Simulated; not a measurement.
# Effective band structure of ThPb3, part 2 of 2

How much of the parent's band structure survives the superstructure in ThPb3?

DFT, LDA+U, plane-wave PAW, default files, scalar-relativistic (the session's first sound run).

So far: Set-up; Effective bands.

### Step 2. Effective bands (continued)

Window up to 3.0 eV. Shell moments, by row:

| element | shell | occupied states an atom | centre of occupied part (eV) | rms width of occupied part (eV) | centre up to the window's top (eV) | rms width up to the window's top (eV) |
| --- | --- | --- | --- | --- | --- | --- |
| Th | 7s | 0.557 | -5.932 | 4.196 | -2.775 | 4.999 |
| Th | 6p | 5.605 | -19.08 | 0.03912 | -19.08 | 0.03912 |
| Th | 7p | 0.3425 | -10.94 | 6.173 | -9.988 | 6.776 |
| Th | 6d | 3.147 | -3.316 | 3.219 | -0.4459 | 3.214 |
| Th | 5f | 0.2031 | -2.65 | 3.55 | 1.827 | 2.028 |
| Pb | 6s | 1.662 | -8.039 | 2.709 | -6.88 | 4.031 |
| Pb | 6p | 2.302 | -3.659 | 3.763 | -1.947 | 3.948 |
| Pb | 5d | 9.978 | -16.84 | 0.6728 | -16.81 | 0.9796 |

Table of broadened DOS, unweighted empty DOS by E, zero at the Fermi level; read off at these points:

| E (eV) | broadened DOS, unweighted empty DOS (states/eV/cell) |
| --- | --- |
| -0.93 | 2.5e-5 |
| -0.82 | 1.9e-4 |
| -0.72 | 0.00118 |
| -0.62 | 0.00591 |
| -0.53 | 0.0243 |
| -0.42 | 0.0819 |
| -0.33 | 0.228 |
| -0.23 | 0.524 |
| -0.12 | 1.00 |
| -0.03 | 1.61 |
| 0.07 | 2.19 |
| 0.17 | 2.58 |
| 0.28 | 2.70 |
| 0.38 | 2.65 |
| 0.47 | 2.58 |
| 0.57 | 2.59 |
| 0.68 | 2.69 |
| 0.78 | 2.84 |
| 0.88 | 3.00 |
| 0.97 | 3.17 |
| 1.07 | 3.34 |
| 1.18 | 3.50 |
| 1.27 | 3.63 |
| 1.38 | 3.74 |
| 1.48 | 3.84 |
| 1.57 | 3.92 |
| 1.68 | 3.98 |
| 1.77 | 3.99 |
| 1.88 | 3.95 |
| 1.98 | 3.85 |
| 2.08 | 3.73 |
| 2.17 | 3.65 |
| 2.27 | 3.67 |
| 2.38 | 3.84 |

The spectra weight each projected shell by its atomic cross section (Dirac–Hartree–Slater) and angular factor, for linear light with the analyser at 0° from the polarisation. Broadening, on top of any smearing of the DOS itself: a Gaussian of 0.1 eV and a Lorentzian of 0.1 eV plus 0.08 times the binding energy (full widths), Fermi edge at 20 K. Curves are cut 10 eV under the photon energy, above any shell that the free atom's threshold puts out of reach, or at the lower edge of the window: 11.2 eV at 21.2 eV, 20.6 eV at 60 eV, 20.6 eV at 400 eV, 20.6 eV at 1486.7 eV and 20.6 eV at 5414.7 eV. Dipole terms alone, which is rough above 3 keV; no background, satellites or final-state effects.

Share of each shell in the spectrum's area (%), by photon energy:

| shell | 21.2 eV | 60 eV | 400 eV | 1486.7 eV | 5414.7 eV |
| --- | --- | --- | --- | --- | --- |
| Th 6p | 0.0 | 3.4 | 9.2 | 5.3 | 10.8 |
| Th 6d | 42.5 | 1.1 | 1.4 | 1.6 | 1.8 |
| Pb 6s | 7.5 | 0.1 | 7.8 | 2.5 | 4.5 |
| Pb 6p | 48.3 | 0.6 | 3.2 | 1.8 | 3.2 |
| Pb 5d | 0.0 | 94.4 | 76.9 | 88.3 | 79.4 |

States with weight above 0.08 nearest the zero at Γ of the zone, within the window kept, -8.9 to 3.3 eV (levels that the program groups as degenerate share a row):

| E (eV) | weight, total |
| --- | --- |
| -2.67 | 0.13 |
| 0.85 | 0.19 |
| 0.91 | 0.61 |
| 0.94 | 0.10 |
| 1.64 | 0.17 |

States with weight above 0.08 nearest the zero at X of the zone, within the window kept, -8.9 to 3.3 eV (levels that the program groups as degenerate share a row):

| E (eV) | weight, total |
| --- | --- |
| -7.19 | 0.66 |
| -2.67 | 0.96 |
| 0.85 | 0.60 |
| 0.91 | 0.80 |
| 0.94 | 0.97 |
| 1.64 | 0.28 |

States with weight above 0.08 nearest the zero at U of the zone, within the window kept, -8.9 to 3.3 eV (levels that the program groups as degenerate share a row):

| E (eV) | weight, total |
| --- | --- |
| -2.63 | 0.69 |
| -2.50 | 0.63 |
| -0.31 | 0.12 |
| -0.14 | 0.26 |
| 1.05 | 0.14 |
| 1.37 | 0.59 |
| 1.82 | 0.12 |
| 2.85 | 0.13 |
| 2.98 | 0.17 |
| 3.07 | 0.19 |

States with weight above 0.08 nearest the zero at K of the zone, within the window kept, -8.9 to 3.3 eV (levels that the program groups as degenerate share a row):

| E (eV) | weight, total |
| --- | --- |
| -2.63 | 0.69 |
| -2.50 | 0.63 |
| -0.31 | 0.12 |
| -0.14 | 0.26 |
| 1.05 | 0.14 |
| 1.37 | 0.59 |
| 1.82 | 0.12 |
| 2.85 | 0.13 |
| 2.98 | 0.17 |
| 3.07 | 0.19 |

At the Fermi level the DOS is 2.65 states/eV a cell, and on the broadened curves Pb 6p holds 51 % of the total there.

### Step 3. With spin–orbit coupling

This step: DFT, LDA+U, plane-wave PAW, default files, with spin-orbit coupling.

Spin–orbit coupling splits and shifts levels of heavy atoms, so the bands are solved again with spinors.

Contents of input.yaml:

```yaml
crystal:
  lattice:
    - [4.855, 0.0, 0.0]
    - [0.0, 4.855, 0.0]
    - [0.0, 0.0, 4.855]
  atoms:
    - { symbol: Th, position: [0.0, 0.0, 0.0] }
    - { symbol: Pb, position: [0.5, 0.5, 0.0] }
    - { symbol: Pb, position: [0.5, 0.0, 0.5] }
    - { symbol: Pb, position: [0.0, 0.5, 0.5] }
kpoints:
  mp_grid: { grid: [8, 8, 8] }
scf:
  occupations: { method: fermi_dirac, width: 0.05 }
  n_extra_bands: 20
hamiltonian:
  xc: lda
  pseudopotentials: { kind: paw_fr }
  hubbard: [{ species: Th, l: f, u_eff: 6 }]
output:
  forces: true
  stress: true
  eigenstates:
    kpoints:
      - [0.0, 0.0, 0.0]
      - [0.0, 0.08333333, 0.0]
      - [0.0, 0.16666667, 0.0]
      - [0.0, 0.25, 0.0]
      - [0.0, 0.33333333, 0.0]
      - [0.0, 0.41666667, 0.0]
      # [... 44 more points ...]
      - [0.16666667, 0.0, 0.0]
      - [0.08333333, 0.0, 0.0]
    e_range: [-9.0, 4.0]
    unfold: { supercell_matrix: [[-1, 1, 1], [1, -1, 1], [1, 1, -1]] }
magnetization:
  noncollinear: true
  spin_orbit: true
```

Command:

```console
$ dft run input.yaml --threads 4 --pin off --max-ram 10240MiB --backend cpu --events-out ev --progress --plain --runs-dir out
```

Numbers of over 12 decimals in the logs are rounded to 6 here.

The program printed:

```text
[...]
non-collinear run that drives no moment, with spin-orbit: no starting moment large enough to seed its density (crystal.atoms[].spin), no starting occupations that ask for one, no magnetisation constraint and no magnetic field, so the semilocal B_xc is pinned to zero
Crystal: 4 atoms, lattice volume = 114.437 Å³
Basis set: ecut = 420 eV, 2205 PW (Γ)
Bands: 74, of which v1, the nominal top of the filled ones, is band 54 counted from 1 (53 counted from 0)
Symmetry: 48 space group operations + 48 with time reversal
[...]
k-points: 35 of 512
Projection manifold: j_resolved (fully-relativistic pseudo-atomic orbitals)
[...]
SCF iter   1: F=—  HF=-47861.511174 eV  |F-HF|=—  |Δ(HF+E_count)|=         —  Δρ=3.73e-2  dr2=4.27e0  dr2_m=0.00e0 (ungated)  ethr=3.10e-3  |M|=0.00e0 ∫|m|=0.00e0 μB  |m|>n=0.0e0 m-floor=0.0e0 τ_xc=0.0e0  β_m=0.30  ⟨swp⟩=6.2  Hψ=14346  notcnv=0  defer=28
[...]
spin=Noncollinear: Kerker preconditioning applied to the charge; magnetization (m_x, m_y, m_z) channels mix plain (no charge-response kernel on spin).
SCF iter   2: F=—  HF=-47860.888573 eV  |F-HF|=—  |Δ(HF+E_count)|=   6.23e-1  Δρ=2.58e-2  dr2=2.15e0  dr2_m=0.00e0 (ungated)  ethr=3.10e-3  |M|=0.00e0 ∫|m|=0.00e0 μB  |m|>n=0.0e0 m-floor=0.0e0 τ_xc=0.0e0  β_m=0.62  ⟨swp⟩=2.2  Hψ=3324  notcnv=0  defer=140
[...]
SCF iter   8: F=-47860.295449 eV  HF=-47860.295449 eV  |F-HF|=7.87e-9  |Δ(HF+E_count)|=   8.34e-8  Δρ=5.10e-6  dr2=2.07e-8  dr2_m=0.00e0 (ungated)  ethr=1.85e-10  |M|=0.00e0 ∫|m|=0.00e0 μB  |m|>n=0.0e0 m-floor=0.0e0 τ_xc=0.0e0  ⟨swp⟩=16.1  Hψ=15500  notcnv=0
SCF 1 converged in 8 iterations: F = -47860.295449 eV  dr2 = 2.07e-8
[...]
NSCF: frozen V_eff on 52 k-points
SCF converged after 8 iterations
Magnetization: |M| = 0.0000 μB,  M = (+0.0000, +0.0000, +0.0000) μB
Absolute magnetization: 0.0000 μB (∫|m|)
  site 0: m = (+0.0000, +0.0000, +0.0000) μB, |m| = 0.0000 μB  (R = 1.42 Å)
  site 1: m = (+0.0000, +0.0000, +0.0000) μB, |m| = 0.0000 μB  (R = 1.42 Å)
  site 2: m = (+0.0000, +0.0000, +0.0000) μB, |m| = 0.0000 μB  (R = 1.42 Å)
  site 3: m = (+0.0000, +0.0000, +0.0000) μB, |m| = 0.0000 μB  (R = 1.42 Å)
Free energy (F): -47860.295449 eV
[...]
Internal energy: -47860.273719 eV  (E = F + TS)
E sigma→0 (E₀):  -47860.284584 eV
Entropy (-TS):   -0.021731 eV (-5.433 meV/atom)
Fermi energy:    13.367944 eV
[...]
--- Hubbard shell moments (per corrected site; Tr N, ν in electrons; μ in μ_B) ---
  shell 0: Tr N=0.1937  μ_S=(+0.0000, -0.0000, +0.0000)  μ_L=(-0.0000, +0.0000, +0.0000)  μ=(-0.0000, +0.0000, +0.0000)  ν=0.0039 (axis n/a)
[...]
--- Stress (GPa, compression-positive) ---
       -0.254056       0.000000       0.000000
       -0.000000      -0.254056       0.000000
        0.000000       0.000000      -0.254056
  P = ⅓ Tr σ = -0.2541 GPa (-2.541 kbar)
--- Band table (eV; the first three rows and the last of 35) ---
  k-point 0: bands = [... 50 lower, 14.0179, 14.0179, 14.0179, 14.0179, 14.1504, 14.1504, 14.1504, 14.1504, ... 16 higher]
  k-point 1: bands = [... 50 lower, 12.9750, 12.9750, 13.3196, 13.3196, 13.8287, 13.8287, 14.3062, 14.3062, ... 16 higher]
  k-point 2: bands = [... 50 lower, 11.9197, 11.9197, 12.8036, 12.8036, 13.6490, 13.6490, 14.3002, 14.3002, ... 16 higher]
  k-point 34: bands = [... 50 lower, 10.3788, 10.3788, 14.4651, 14.4651, 15.1780, 15.1780, 15.1780, 15.1780, ... 16 higher]
Occupation matrices written to <dir>
```

The job ended after 32 s (4 threads of Intel Xeon Platinum 8559C (Emerald Rapids), shared host; peak memory 1.9 GiB; 2.1 min of CPU time).

This step gave:

```yaml
free_energy: -47860.2954 eV
energy_at_zero_smearing: -47860.2846 eV
smearing_term_ts: 0.02173 eV
fermi_energy: 13.37 eV
pressure: -0.2541 GPa
```

A(k,E), total over k along the path and E. Zero: Fermi level.

Ten even steps from '0' (0.00 eV⁻¹) to '9' (4.38 eV⁻¹), each cell a mean:
```
336442123432345232433566533431
043313021001101302101453221150
122211231120112312014333111123
202332434322333221432322112114
322346941112221133101001112117
100123220011110010010000121123
000002021210121000010000100011
000110010001200000010000011120
000210001012000000010000101110
000020002121100000001000020200
000013212342100000000000034322
000001455510000000003343321244
000000001100000000000202323200
000000000010000000000001000000
000000000001100000000010000000
000000000000000000000000000000
000000000000000000000000000000
000000000000000000000000000000
000000220000000000000000012333
000002223100000000000000110011
000002000220000000000001200000
000020000023100000000244000000
```
Columns: k along the path (Å⁻¹) from 0 to 5.81 (not evenly spaced); rows upwards: E (eV) from -8.7 to 3.25.

Peaks of A(k,E) at the labelled points: for each region the eleven nearest the zero at most, each over 6 % of that point's highest, and the highest may be left out; weight and spread sum the levels within three half widths or 0.3 eV, so near peaks share levels. Peaks of the spectral function, the first 40 of 50 rows:

| point | weight on | E (eV) | A (1/eV) | weight near the peak | rms spread of levels (eV) |
| --- | --- | --- | --- | --- | --- |
| Γ | total | -2.96 | 0.487 | 0.141 | 0 |
| Γ | total | -2.62 | 0.47 | 0.134 | 0 |
| Γ | total | 0.66 | 2.456 | 0.796 | 0.05 |
| Γ | total | 1.06 | 2.996 | 1.081 | 0.098 |
| Γ | total | 1.7 | 1.214 | 0.339 | 0 |
| Γ | total | 3.16 | 3.284 | 1.676 | 0.131 |
| X | total | -7.04 | 4.215 | 1.323 | 0 |
| X | total | -2.96 | 4.253 | 1.286 | 0 |
| X | total | -2.62 | 2.332 | 0.622 | 0 |
| X | total | 0.76 | 6.127 | 3.55 | 0.16 |
| X | total | 1.06 | 5.884 | 2.973 | 0.14 |
| X | total | 1.38 | 2.848 | 1.17 | 0.138 |
| X | total | 1.7 | 2.143 | 0.554 | 0 |
| X | total | 3.16 | 1.342 | 0.775 | 0.131 |
| U | total | -3.02 | 4.589 | 1.783 | 0.101 |
| U | total | -2.3 | 3.968 | 1.223 | 0 |
| U | total | -1.34 | 0.465 | 0.118 | 0 |
| U | total | -0.4 | 1.2 | 0.747 | 0.14 |
| U | total | -0.12 | 1.542 | 0.747 | 0.14 |
| U | total | 0.98 | 1.244 | 0.308 | 0 |
| U | total | 1.38 | 3.769 | 1.143 | 0 |
| U | total | 1.86 | 1.022 | 0.254 | 0 |
| U | total | 2.74 | 1.42 | 0.684 | 0.112 |
| U | total | 3.02 | 2.186 | 1.469 | 0.206 |
| K | total | -3.02 | 4.589 | 1.783 | 0.101 |
| K | total | -2.3 | 3.968 | 1.223 | 0 |
| K | total | -1.34 | 0.465 | 0.118 | 0 |
| K | total | -0.4 | 1.2 | 0.747 | 0.14 |
| K | total | -0.12 | 1.542 | 0.747 | 0.14 |
| K | total | 0.98 | 1.244 | 0.308 | 0 |
| K | total | 1.38 | 3.769 | 1.143 | 0 |
| K | total | 1.86 | 1.022 | 0.254 | 0 |
| K | total | 2.74 | 1.42 | 0.684 | 0.112 |
| K | total | 3.02 | 2.186 | 1.469 | 0.206 |
| L | total | -8.62 | 4.682 | 1.5 | 0.013 |
| L | total | -4.72 | 1.615 | 0.5 | 0 |
| L | total | -3 | 3.714 | 1.5 | 0.07 |
| L | total | 1.1 | 1.697 | 0.5 | 0 |
| L | total | 1.82 | 3.311 | 1 | 0 |
| L | total | 2.8 | 5.546 | 3 | 0.124 |

Levels are drawn here with a half width of 0.1 eV, so heights of A(k,E) don't compare between steps with other widths.

### Step 4. What came out

| Quantity | Value |
| --- | --- |
| least gap of the main run, on its meshes and path | under 0.05 eV or none |
| weight of the stored levels near the edges (6 eV each way at most) held by levels of under half a state | 62 %, in 8.0 levels a point |
| strongest listed peak within 13 eV of the zero, at 1486.7 eV | 2.6 eV binding, led by Pb 6p |
| strongest listed peak within 13 eV of the zero, at 21.2 eV | 2.6 eV binding, mostly Pb 6p |

In ThPb3, 8 % of the unfolded weight of the stored levels near the edges (6 eV each way at most) lies in levels of weight 0.8 or more, which follow one band of the small cell, and 62 % in levels under 0.5; close or degenerate levels can share a band's weight without a visible splitting, and the cell has no clear gap on its mesh. At 21.2 eV the valence spectrum has its highest listed peaks within 10.8 eV at 0.5 eV (mixed, Th 6d leading), 1.5 eV (mixed, Pb 6p leading) and 2.6 eV (Pb 6p). At 1486.7 eV the valence spectrum has its highest listed peaks within 13 eV at 0.5 eV (mixed, Th 6d leading), 1.5 eV (mixed, Pb 6p leading), 2.6 eV (mixed, Pb 6p leading) and 8.6 eV (Pb 6s), and the deeper Pb 5d line at 16.9 eV is higher still (without the spin–orbit splitting that a measurement shows). The shell named is the one with most of the intensity, cross sections included, not always the one with most states there. The small cell is a construct: the lattice that results if the sites told apart by the superstructure are taken as alike. No such crystal need exist. Point labels of the unfolded spectra are those of the small cell's ideal zone; band tables of other cells use their own zones, and a strained cell shifts the points a little. In an ordered cell, fractional weights come from the new period, which folds the small cell's bands onto each other and mixes them.

[Logs are printed without paths, hosts, clocks, repeated set-up lines and the standing remarks that a program may print on its own settings, such as how far it seeks lower states.]

[Hosts, paths, dates, database ids (printed as entryN), source tags and the programs' standing remarks are cut or masked in the printed files.]

[Maps of the electrostatic potential energy from the program leave out the sawtooth potential of an applied field or a dipole correction, so their vacuum need not be flat; work functions include it.]
